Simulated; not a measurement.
```json
{"subject": "Ga2Pt (Fm-3m): from the cell to its phonons", "lattice_ang": [[0.0, 2.9594, 2.9594], [2.9594, 0.0, 2.9594], [2.9594, 2.9594, 0.0]], "atoms": [["Ga", 0.25, 0.25, 0.25], ["Ga", 0.75, 0.75, 0.75], ["Pt", 0.0, 1.0, 1.0]], "method": "DFT PBEsol, scalar-relativistic, plane waves, PAW; PAW set soft_1", "program": "unnamed code", "settings_of_one_run": "cutoff 420 eV, 12×12×12 k-mesh, 4×4×4 q-mesh, Methfessel-Paxton occupations, smearing width 0.2 eV, PAW set soft 1", "cost": "4 runs, 5 min in all on 4 threads of Intel Xeon 6975P-C (Granite Rapids), shared host (the runs of this entry)", "notes": "The database entry behind the starting cell differs from later determinations by our own check (0.1 to 0.3 % short, probably kX units). The program’s warnings: phonon interpolation lacks quadrupole term. With no gap, or one that is small against the smearing, the frequencies hang on the k mesh and the smearing, most of all near Kohn anomalies. Spin-orbit coupling is left out, which can matter for the heavy elements here. The PAW files were made for PBE and serve the other functionals too. These are harmonic frequencies at zero temperature: anharmonic shifts, linewidths and thermal expansion are left out.", "results": {"space_group_after_relaxation_within_0p01_a": "Fm-3m", "volume_per_atom": "17.3 Å³", "electronic_character": "no gap on this mesh", "highest_optical_mode_at_the_zone_centre_no_lo_to_term": "173 cm⁻¹", "lowest_optical_zone_centre_mode": "167 cm⁻¹", "lowest_mode_on_the_q_mesh_acoustic_modes_at_gamma_apart": "28.9 cm⁻¹", "highest_frequency_on_the_path_or_at_a_solved_wavevector": "203 cm⁻¹", "zero_point_energy_per_atom": "24.8 meV", "heat_capacity_at_300_k": "24.0 J/(mol atoms K)", "vibrational_entropy_at_300_k": "39.5 J/(mol atoms K)", "debye_temperature_second_moment": "267 K", "imaginary_modes_on_the_4x4x4_q_mesh": "none"}}
```

[Logs are printed without paths, hosts, clocks, repeated set-up lines and the standing remarks that a program may print on its own settings, such as how far it seeks lower states.]

[Hosts, paths, dates, database ids (printed as entryN), source tags and the programs' standing remarks are cut or masked in the printed files.]
